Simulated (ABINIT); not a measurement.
# KF (Carobbiite): zero-point renormalisation of the gap

Aim: how phonons shift the band gap of KF (Carobbiite), at zero temperature and above.

Method: DFT LDA, scalar-relativistic, plane waves, PseudoDojo norm-conserving pseudopotentials, in ABINIT 10.8.3.

This is a report of a sequence of runs, with most program output left out.

### 1. The structure

Symmetry: Fm-3m, No. 225, cubic system. Conventional cell: a = 5.344 Å, b = 5.344 Å, c = 5.344 Å, α = 90.00°, β = 90.00°, γ = 90.00°. Nearest to K lie 6 F at 2.67 Å. Nearest to F lie 6 K at 2.67 Å. Farther neighbours and most contacts between anions are not listed.

### 2. A probe with smearing

A first run with smearing and empty bands tells whether the crystal has a gap, which decides between fixed occupations and smearing later on.

probe.abi reads:

```
# ground state
tolvrs 1.0d-08
prtden 1
prtwf 1
prtpot 1

# basis, mesh and filling
ecut 34.0
ngkpt 6 6 6
nshiftk 1
shiftk 0.0 0.0 0.0
istwfk *1
occopt 7
tsmear 0.005
nband 14
nstep 100
diemac 9.0
prtebands 0
prtgsr 0
useylm 1

# cell and atoms
acell 7.140455841 7.140455841 7.140455841
rprim 
    -0.7071067812 0.0 0.7071067812
    0.0 0.7071067812 0.7071067812
    -0.7071067812 0.7071067812 0.0
ntypat 2
znucl 19 9
natom 2
typat 1 2
xred 
    0.0 0.0 0.0
    0.5 0.5 0.5
pp_dirpath "./pseudo"
pseudos "K.upf, F.upf"
```

Launch:

```bash
OMP_NUM_THREADS=1 mpirun -n 4 abinit probe.abi > probe.log
```

The job ended after 3.9 s (4 MPI ranks of AMD EPYC 9R45, shared host).

Read from the output:

```
volume per atom   : 19.07 Å³
pressure          : -5.212 GPa
gap on the k-mesh : 5.821 eV
```

A gap of 5.8 eV opens on this mesh, so the crystal is taken as an insulator; the printed pressure holds the stress of the finite basis too.

### 3. Relaxing the cell and atoms

The harmonic expansion needs vanishing forces, and a free crystal bears no stress, so cell and atoms are brought to rest. Stress is more sensitive to the basis than forces are: the last 3 Ha under the cutoff are smoothed with ecutsm, and the cutoff is raised above that of the later runs.

relax.abi reads:

```
# relaxation
ionmov 2
optcell 2
dilatmx 1.08
ntime 40
tolmxf 1.0d-05
tolvrs 1.0d-14
prtwf 0
prtden 0
chksymtnons 0

# basis, mesh and filling
ecut 42.0
ecutsm 3.0
ngkpt 6 6 6
nshiftk 1
shiftk 0.0 0.0 0.0
istwfk *1
occopt 1
nband 8
nstep 100
diemac 9.0
prtebands 0
prtgsr 0
useylm 1

# cell and atoms
acell 7.140455841 7.140455841 7.140455841
rprim 
    -0.7071067812 0.0 0.7071067812
    0.0 0.7071067812 0.7071067812
    -0.7071067812 0.7071067812 0.0
ntypat 2
znucl 19 9
natom 2
typat 1 2
xred 
    0.0 0.0 0.0
    0.5 0.5 0.5
pp_dirpath "./pseudo"
pseudos "K.upf, F.upf"
```

Launch:

```bash
OMP_NUM_THREADS=1 mpirun -n 4 abinit relax.abi > relax.log
```

Run time: 18 s. Hardware: 4 MPI ranks.

Relaxation path:

```
step  energy less that of the first step (eV)  largest force (eV/Å)  volume (Å³)
   1                                   0.0000                0.0000        38.15
   2                                  -0.0089                0.0000        37.73
   3                                  -0.0455                0.0000        33.63
   4                                  -0.0474                0.0000        34.43
   5                                  -0.0474                0.0000        34.32
   6                                  -0.0474                0.0000        34.31
```

```csv
"conventional cell, symmetrised",before,after,change
a (Å),5.344,5.158,-3.5 %
b (Å),5.344,5.158,-3.5 %
c (Å),5.344,5.158,-3.5 %
volume (Å³/atom),19.07,17.16,-10.1 %
```

Final coordinates:

```
K F
1.0
    -2.57914    0.00000    2.57914
     0.00000    2.57914    2.57914
    -2.57914    2.57914    0.00000
K F
1 1
Direct
  0.00000 0.00000 0.00000
  0.50000 0.50000 0.50000
```

Read from the output:

* volume per atom: 17.16 Å³
* pressure: 2.83e-5 GPa

The volume changes by -10.1 % in this run and stands -10.1 % from the first cell.

### 4. Ground state

The response is built on these wavefunctions, so the potential is converged far more tightly than an energy would need.

gs.abi reads:

```
# ground state
tolvrs 1.0d-16
prtden 1
prtwf 1
prtpot 1

# basis, mesh and filling
ecut 34.0
ngkpt 8 8 8
nshiftk 1
shiftk 0.0 0.0 0.0
istwfk *1
occopt 1
nband 8
nstep 100
diemac 9.0
prtebands 0
prtgsr 0
useylm 1

# cell and atoms
acell 6.892686476 6.892686476 6.892686476
rprim 
    -0.7071067812 0.0 0.7071067812
    0.0 0.7071067812 0.7071067812
    -0.7071067812 0.7071067812 0.0
ntypat 2
znucl 19 9
natom 2
typat 1 2
xred 
    0.0 0.0 0.0
    0.5 0.5 0.5
pp_dirpath "./pseudo"
pseudos "K.upf, F.upf"
```

Launch:

```bash
OMP_NUM_THREADS=1 mpirun -n 4 abinit gs.abi > gs.log
```

Wall time 5.3 s (4 MPI ranks); 20 s of CPU time.

Numbers from this step:

```yaml
pressure: -1.839 GPa
```

The cell stands at -1.8 GPa: the relaxation ran with a smoothed and higher cutoff and on another k mesh.

### 5. The gap at rest

Empty bands on the ground state's density check that the gap assumed so far is there in this cell.

gap.abi reads:

```
# empty bands on the ground state's density
iscf -2
getden_filepath "gso_DEN"
tolwfr 1.0d-12
nbdbuf 2
prtwf 0

# basis, mesh and filling
ecut 34.0
ngkpt 8 8 8
nshiftk 1
shiftk 0.0 0.0 0.0
istwfk *1
occopt 1
nband 12
nstep 100
diemac 9.0
prtebands 0
prtgsr 0
useylm 1

# cell and atoms
acell 6.892686476 6.892686476 6.892686476
rprim 
    -0.7071067812 0.0 0.7071067812
    0.0 0.7071067812 0.7071067812
    -0.7071067812 0.7071067812 0.0
ntypat 2
znucl 19 9
natom 2
typat 1 2
xred 
    0.0 0.0 0.0
    0.5 0.5 0.5
pp_dirpath "./pseudo"
pseudos "K.upf, F.upf"
```

Launch:

```bash
OMP_NUM_THREADS=1 mpirun -n 4 abinit gap.abi > gap.log
```

It took 4.6 s on 4 MPI ranks.

Numbers from this step:

```yaml
gap_on_the_k_mesh: 6.395 eV
```

In this cell the gap on the mesh is 6.4 eV, direct, so fixed occupations hold.

### 6. Zone-centre response

The derivative of the wavefunctions by k comes first, since the response to a field is built on it; then the field and the displacements that symmetry doesn't supply are solved at q = 0.

It reads the wavefunctions written in step 4.

dfpt_gamma.abi reads:

```
ndtset 2

# common to the responses
getwfk_filepath "gso_WFK"
kptopt 2
nqpt 1
qpt 0.0 0.0 0.0
asr 0
chneut 0

# d/dk
rfelfd1 2
rfdir1 1 1 1
iscf1 -3
tolwfr1 1.0d-20

# displacements, field
rfphon2 1
rfatpol2 1 2
rfdir2 1 1 1
rfelfd2 3
getddk2 1
tolvrs2 1.0d-10
prtwf2 0
prtpot2 1

# basis, mesh and filling
ecut 34.0
ngkpt 8 8 8
nshiftk 1
shiftk 0.0 0.0 0.0
istwfk *1
occopt 1
nband 8
nstep 100
diemac 9.0
prtebands 0
prtgsr 0
useylm 1

# cell and atoms
acell 6.892686476 6.892686476 6.892686476
rprim 
    -0.7071067812 0.0 0.7071067812
    0.0 0.7071067812 0.7071067812
    -0.7071067812 0.7071067812 0.0
ntypat 2
znucl 19 9
natom 2
typat 1 2
xred 
    0.0 0.0 0.0
    0.5 0.5 0.5
pp_dirpath "./pseudo"
pseudos "K.upf, F.upf"
```

Launch:

```bash
OMP_NUM_THREADS=1 mpirun -n 4 abinit dfpt_gamma.abi > dfpt_gamma.log
```

Elapsed: 1.9 min, on 4 MPI ranks; 7.6 min of CPU time.

Numbers from this step:

```
miss of the charge sum rule                                       : 8.06e-4 e
largest acoustic frequency at the zone centre before the sum rule : 2.27 cm⁻¹
highest optical zone-centre mode (no LO-TO term)                  : 210.9 cm⁻¹
lowest optical zone-centre mode                                   : 210.9 cm⁻¹
mean high-frequency dielectric constant                           : 2.095
largest Born charge in size (third of the trace)                  : 1.151 e
```

Born charge (rows field, columns displacement), before the sum rule (e), principal values of the symmetric part by kind of site:

| atom | atoms with these values | low | middle | high | mean |
| --- | --- | --- | --- | --- | --- |
| K1 | 1 | 1.15 | 1.15 | 1.15 | 1.15 |
| F2 | 1 | -1.15 | -1.15 | -1.15 | -1.15 |

In full for F2:

```
-1.15  0.00  0.00
 0.00 -1.15  0.00
 0.00  0.00 -1.15
```

High-frequency dielectric tensor:

```
2.10 0.00 0.00
0.00 2.10 0.00
0.00 0.00 2.10
```

The acoustic modes at Γ come out as far as 2.3 cm⁻¹ from zero, where they should vanish, a small numerical error; the Born charges miss their sum rule by 8.1e-4 e, which is good.

### 7. Linear response on the mesh

Linear response treats each wavevector of the 4×4×4 mesh in the unit cell; the first-order potentials are kept for the electron-phonon matrix elements.

dfpt_q.abi reads:

```
ndtset 7

# wavevectors
qpt1 0.25 0.0 0.0
qpt2 0.5 0.0 0.0
qpt3 0.25 0.25 0.0
qpt4 0.5 0.25 0.0
qpt5 -0.25 0.25 0.0
qpt6 0.5 0.5 0.0
qpt7 -0.25 0.5 0.25

# displacements
getwfk_filepath "gso_WFK"
getwfq_filepath "gso_WFK"
kptopt 3
nqpt 1
rfphon 1
rfatpol 1 2
rfdir 1 1 1
tolvrs 1.0d-10
prtwf 0
prtpot 1

# basis, mesh and filling
ecut 34.0
ngkpt 8 8 8
nshiftk 1
shiftk 0.0 0.0 0.0
istwfk *1
occopt 1
nband 8
nstep 100
diemac 9.0
prtebands 0
prtgsr 0
useylm 1

# cell and atoms
acell 6.892686476 6.892686476 6.892686476
rprim 
    -0.7071067812 0.0 0.7071067812
    0.0 0.7071067812 0.7071067812
    -0.7071067812 0.7071067812 0.0
ntypat 2
znucl 19 9
natom 2
typat 1 2
xred 
    0.0 0.0 0.0
    0.5 0.5 0.5
pp_dirpath "./pseudo"
pseudos "K.upf, F.upf"
```

Launch:

```bash
OMP_NUM_THREADS=1 mpirun -n 4 abinit dfpt_q.abi > dfpt_q.log
```

It took 21 min on 4 MPI ranks; 85 min of CPU time.

Read from the output:

| Item | Value |
| --- | --- |
| lowest mode on the q mesh (acoustic ones at the zone centre apart) | 62.6 cm⁻¹ |

Frequencies (cm⁻¹) before the sum rule at the irreducible wavevectors but Γ, which is solved apart; negative means imaginary. Frequencies by wavevector:

```
 q (fractions)  star  mode 1  mode 2  mode 3  mode 4  mode 5  mode 6
      0.25 0 0     8   86.23   86.23   127.2   204.7   204.7   318.4
       0.5 0 0     4   129.2   129.2   193.5   193.5   210.3     275
   0.25 0.25 0     6    62.6    62.6     161   214.9   214.9   277.9
    0.5 0.25 0    24   107.3   139.4   168.2   207.6   215.7   248.2
  -0.25 0.25 0    12   106.1   129.2   179.2   192.7   219.6   267.8
     0.5 0.5 0     3   86.85   86.85   169.9   217.9   217.9   227.6
-0.25 0.5 0.25     6   135.5   135.5   151.7   214.7   223.2   223.2
```

### 8. Dispersion

anaddb transforms the dynamical matrices to force constants, with the dipole-dipole part treated apart, and back along the path; points of the mesh come back as solved, but for the sum rule and, in polar crystals, the LO-TO term at Γ; the rest is interpolation.

anaddb.abi reads:

```
ddb_filepath "all_DDB"
output_file "anaddb.abo"
outdata_prefix "anaddb"
ifcflag 1
ngqpt 4 4 4
nqshft 1
q1shft 0.0 0.0 0.0
asr 1
chneut 1
dipdip 1
dipquad 0
quadquad 0
enunit 0
eivec 0
nph1l 62
qph1l 
    0.0 5.0d-06 5.0d-06 1.0
    0.0 0.05 0.05 1.0
    0.0 0.1 0.1 1.0
    0.0 0.15 0.15 1.0
    0.0 0.2 0.2 1.0
    0.0 0.25 0.25 1.0
    0.0 0.3 0.3 1.0
    0.0 0.35 0.35 1.0
    0.0 0.4 0.4 1.0
    0.0 0.45 0.45 1.0
    0.0 0.5 0.5 1.0
    0.0 0.5125 0.4875 1.0
    0.0 0.525 0.475 1.0
    0.0 0.5375 0.4625 1.0
    0.0 0.55 0.45 1.0
    0.0 0.5625 0.4375 1.0
    0.0 0.575 0.425 1.0
    0.0 0.5875 0.4125 1.0
    0.0 0.6 0.4 1.0
    0.0 0.6125 0.3875 1.0
    0.0 0.625 0.375 1.0
    -0.375 0.375 0.0 1.0
    -0.3375 0.3375 0.0 1.0
    -0.3 0.3 0.0 1.0
    -0.2625 0.2625 0.0 1.0
    -0.225 0.225 0.0 1.0
    -0.1875 0.1875 0.0 1.0
    -0.15 0.15 0.0 1.0
    -0.1125 0.1125 0.0 1.0
    -0.075 0.075 0.0 1.0
    -0.0375 0.0375 0.0 1.0
    0.0 5.0d-06 0.0 1.0
    0.0 0.05 0.0 1.0
    0.0 0.1 0.0 1.0
    0.0 0.15 0.0 1.0
    0.0 0.2 0.0 1.0
    0.0 0.25 0.0 1.0
    0.0 0.3 0.0 1.0
    0.0 0.35 0.0 1.0
    0.0 0.4 0.0 1.0
    0.0 0.45 0.0 1.0
    0.0 0.5 0.0 1.0
    -0.025 0.5 0.025 1.0
    -0.05 0.5 0.05 1.0
    -0.075 0.5 0.075 1.0
    -0.1 0.5 0.1 1.0
    -0.125 0.5 0.125 1.0
    -0.15 0.5 0.15 1.0
    -0.175 0.5 0.175 1.0
    -0.2 0.5 0.2 1.0
    -0.225 0.5 0.225 1.0
    -0.25 0.5 0.25 1.0
    -0.225 0.5 0.275 1.0
    -0.2 0.5 0.3 1.0
    -0.175 0.5 0.325 1.0
    -0.15 0.5 0.35 1.0
    -0.125 0.5 0.375 1.0
    -0.1 0.5 0.4 1.0
    -0.075 0.5 0.425 1.0
    -0.05 0.5 0.45 1.0
    -0.025 0.5 0.475 1.0
    0.0 0.5 0.5 1.0
```

mrgddb.in reads:

```
all_DDB
merged
8
dfpt_gammao_DS2_DDB
dfpt_qo_DS1_DDB
dfpt_qo_DS2_DDB
dfpt_qo_DS3_DDB
dfpt_qo_DS4_DDB
dfpt_qo_DS5_DDB
dfpt_qo_DS6_DDB
dfpt_qo_DS7_DDB
```

Launch:

```bash
mrgddb < mrgddb.in > mrgddb.log
OMP_NUM_THREADS=1 anaddb anaddb.abi > anaddb.log
```

It took 0.8 s on 1 thread.

Numbers from this step:

```yaml
lowest_frequency_on_the_path: 0 cm⁻¹
```

Anaddb, dipole-dipole term. The phonon branches at the labelled points (cm⁻¹):

| point | branch 1 | branch 2 | branch 3 | branch 4 | branch 5 | branch 6 |
| --- | --- | --- | --- | --- | --- | --- |
| Γ | 0 | 0 | 0 | 211 | 211 | 340 |
| halfway | 63 | 63 | 161 | 215 | 215 | 278 |
| X | 87 | 87 | 170 | 218 | 218 | 228 |
| halfway | 94 | 109 | 165 | 215 | 222 | 227 |
| U | 111 | 151 | 152 | 208 | 225 | 230 |
| jump to K | 111 | 151 | 152 | 208 | 225 | 230 |
| halfway | 79 | 112 | 150 | 195 | 218 | 298 |
| Γ | 0 | 0 | 0 | 211 | 211 | 340 |
| halfway | 86 | 86 | 127 | 205 | 205 | 318 |
| L | 129 | 129 | 193 | 193 | 210 | 275 |
| halfway | 127 | 137 | 180 | 202 | 215 | 251 |
| W | 136 | 136 | 152 | 215 | 223 | 223 |
| halfway | 104 | 121 | 161 | 218 | 220 | 226 |
| X | 87 | 87 | 170 | 218 | 218 | 228 |

All branches are real along the path.

### 9. Density of states

Sums over the zone need many more wavevectors than were solved, so the interpolation is sampled on a dense mesh.

anaddb.abi reads:

```
ddb_filepath "all_DDB"
output_file "anaddb.abo"
outdata_prefix "anaddb"
ifcflag 1
ngqpt 4 4 4
nqshft 1
q1shft 0.0 0.0 0.0
asr 1
chneut 1
dipdip 1
dipquad 0
quadquad 0
prtdos 2
ng2qpt 15 15 15
dosdeltae 4.5563e-06
ntemper 11
temperinc 100.0
tempermin 0.0
```

Launch:

```bash
OMP_NUM_THREADS=1 anaddb anaddb.abi > anaddb.log
```

Elapsed: 1.4 s, on 1 thread.

Numbers from this step:

```
share of modes beyond 3i cm⁻¹ on the dense interpolated mesh : 0
zero-point energy per atom                                   : 33.09 meV
heat capacity at 300 K                                       : 23.35 J/(mol atoms K)
vibrational entropy at 300 K                                 : 31.4 J/(mol atoms K)
```

The phonon density of states has structure finer than the step of the table below, so its rows give means over 10 cm⁻¹, whole bins alone (the curve runs from -30 to 348 cm⁻¹). Peaks (cm⁻¹: height): 126.0: 0.0510, 174.0: 0.0433, 216.0: 0.110, 228.0: 0.0386.

Tetrahedra. The phonon density of states by wavenumber; means over each step:

wavenumber (cm⁻¹), phonon density of states (1/cm⁻¹/cell) and a bar:
```
        0      0.000 
       10      0.000 
       20      0.000 
       30      0.001 
       40      0.002 #
       50      0.003 #
       60      0.005 ##
       70      0.008 ###
       80      0.012 #####
       90      0.020 #######
      100      0.024 #########
      110      0.028 ##########
      120      0.038 ##############
      130      0.039 ###############
      140      0.028 ###########
      150      0.007 ##
      160      0.018 #######
      170      0.033 ############
      180      0.025 #########
      190      0.011 ####
      200      0.048 ##################
      210      0.081 ##############################
      220      0.067 #########################
      230      0.021 ########
      240      0.015 #####
      250      0.013 #####
      260      0.012 ####
      270      0.011 ####
      280      0.009 ###
      290      0.007 ##
      300      0.005 ##
      310      0.004 ##
      320      0.003 #
      330      0.002 #
      340      0.000
```

Harmonic thermodynamic functions per atom, summed over the density of states scaled to three modes an atom; melting is ignored. Thermodynamic functions:

| T (K) | F_vib (meV/atom) | S (J/mol-atom/K) | C_V (J/mol-atom/K) |
| --- | --- | --- | --- |
| 0 | 33.09 | 0 | 0 |
| 50 | 32.78 | 2.259 | 5.664 |
| 100 | 29.86 | 9.306 | 14.92 |
| 200 | 13.13 | 22.25 | 21.58 |
| 300 | -14.93 | 31.4 | 23.35 |
| 400 | -51.17 | 38.22 | 24.02 |
| 500 | -93.68 | 43.62 | 24.35 |
| 600 | -141.3 | 48.08 | 24.53 |
| 700 | -193.1 | 51.87 | 24.64 |
| 800 | -248.6 | 55.16 | 24.71 |
| 900 | -307.3 | 58.08 | 24.76 |
| 1000 | -368.9 | 60.69 | 24.79 |

At 300 K the heat capacity has reached 94 % of the Dulong-Petit value.

### 10. Modes with the sum rule

anaddb reads the merged derivatives, imposes the acoustic sum rule and charge neutrality, and adds the LO-TO term along chosen directions.

anaddb.abi reads:

```
ddb_filepath "gamma_DDB"
output_file "anaddb.abo"
outdata_prefix "anaddb"
asr 1
chneut 1
enunit 2
eivec 1
nph1l 1
qph1l 0.0 0.0 0.0 1.0
dieflag 1
nph2l 3
qph2l 
    1.0 0.0 0.0 0.0
    0.0 0.0 1.0 0.0
    1.0 1.0 1.0 0.0
```

mrgddb.in reads:

```
gamma_DDB
merged
2
dfpt_gammao_DS2_DDB
gso_DDB
```

Launch:

```bash
mrgddb < mrgddb.in > mrgddb.log
OMP_NUM_THREADS=1 anaddb anaddb.abi > anaddb.log
```

Wall time 0.61 s (1 thread).

Read from the output:

```yaml
mean_static_dielectric_constant: 5.433
highest_mode_moved_by_the_lo_to_term: 339.6 cm⁻¹
```

No LO-TO term; unit eigenvectors of the mass-weighted matrix, from anaddb's displacements. The modes at Γ (shares of kinetic energy by element, %):

```csv
mode,frequency (cm⁻¹),symmetry,K %,F %
1,0.0,acoustic,67,33
2,0.0,acoustic,67,33
3,0.0,acoustic,67,33
4,210.9,T1u,33,67
5,210.9,T1u,33,67
6,210.9,T1u,33,67
```

Displacements in mode 4 (210.9 cm⁻¹), the largest set to 1:
```
K1   0.00  0.00 -0.49
F2   0.00  0.00  1.00
```

Trace of the oscillator strength, degenerate modes summed. Infrared lines, with heights relative to the strongest:

```csv
position (cm⁻¹),lines merged,"IR intensity, relative"
211,3,100
```

Static dielectric tensor (ions relaxed, fixed cell):

```
5.43 0.00 0.00
0.00 5.43 0.00
0.00 0.00 5.43
```

### 11. Levels on a dense mesh

The self-energy needs states at k+q for every q of the fine mesh, and a few empty bands; the higher ones come from a Sternheimer equation.

nscf.abi reads:

```
# bands on a dense mesh
iscf -2
getden_filepath "gso_DEN"
tolwfr 1.0d-16
nbdbuf 2
prtwf 1

# basis, mesh and filling
ecut 34.0
ngkpt 12 12 12
nshiftk 1
shiftk 0.0 0.0 0.0
istwfk *1
occopt 1
nband 16
nstep 100
diemac 9.0
prtebands 0
prtgsr 0
useylm 1

# cell and atoms
acell 6.892686476 6.892686476 6.892686476
rprim 
    -0.7071067812 0.0 0.7071067812
    0.0 0.7071067812 0.7071067812
    -0.7071067812 0.7071067812 0.0
ntypat 2
znucl 19 9
natom 2
typat 1 2
xred 
    0.0 0.0 0.0
    0.5 0.5 0.5
pp_dirpath "./pseudo"
pseudos "K.upf, F.upf"
```

Launch:

```bash
OMP_NUM_THREADS=1 mpirun -n 4 abinit nscf.abi > nscf.log
```

Elapsed: 10 s, on 4 MPI ranks; 40 s of CPU time.

### 12. Band edges against temperature

Fan and Debye-Waller terms are first summed on the solved q mesh alone.

zpr.abi reads:

```
# electron-phonon self-energy
optdriver 7
eph_task 4
getwfk_filepath "nscfo_WFK"
getddb_filepath "all_DDB"
getdvdb_filepath "all_DVDB"
getpot_filepath "gso_POT"
eph_stern 1
ddb_ngqpt 4 4 4
eph_ngqpt_fine 4 4 4
eph_intmeth 1
zcut 0.1 eV
tmesh 0.0 100.0 7
gw_qprange 0
symsigma 1
eph_np_pqbks 1 4 1 1 1
dipquad 0
quadquad 0
prtphdos 0
ph_nqpath 0

# basis, mesh and filling
ecut 34.0
ngkpt 12 12 12
nshiftk 1
shiftk 0.0 0.0 0.0
istwfk *1
occopt 1
nband 14
nstep 100
diemac 9.0
prtebands 0
prtgsr 0
useylm 1

# cell and atoms
acell 6.892686476 6.892686476 6.892686476
rprim 
    -0.7071067812 0.0 0.7071067812
    0.0 0.7071067812 0.7071067812
    -0.7071067812 0.7071067812 0.0
ntypat 2
znucl 19 9
natom 2
typat 1 2
xred 
    0.0 0.0 0.0
    0.5 0.5 0.5
pp_dirpath "./pseudo"
pseudos "K.upf, F.upf"
```

Launch:

```bash
OMP_NUM_THREADS=1 mpirun -n 4 abinit zpr.abi > zpr.log
```

Run time: 2.4 s. Hardware: 4 MPI ranks.

Read from the output:

| Quantity | Value |
| --- | --- |
| Kohn-Sham gap on the mesh | 6.395 eV |
| zero-point shift of the gap | -136 meV |
| shift of the gap at 300 K | -270 meV |

[end of part 1 of 2]

[Host names and launcher messages were left out of these logs when they were recorded.]

[Logs are printed without paths, hosts, clocks, repeated set-up lines and the standing remarks that a program may print on its own settings, such as how far it seeks lower states.]

[Hosts, paths, dates, database ids (printed as entryN), source tags and the programs' standing remarks are cut or masked in the printed files.]
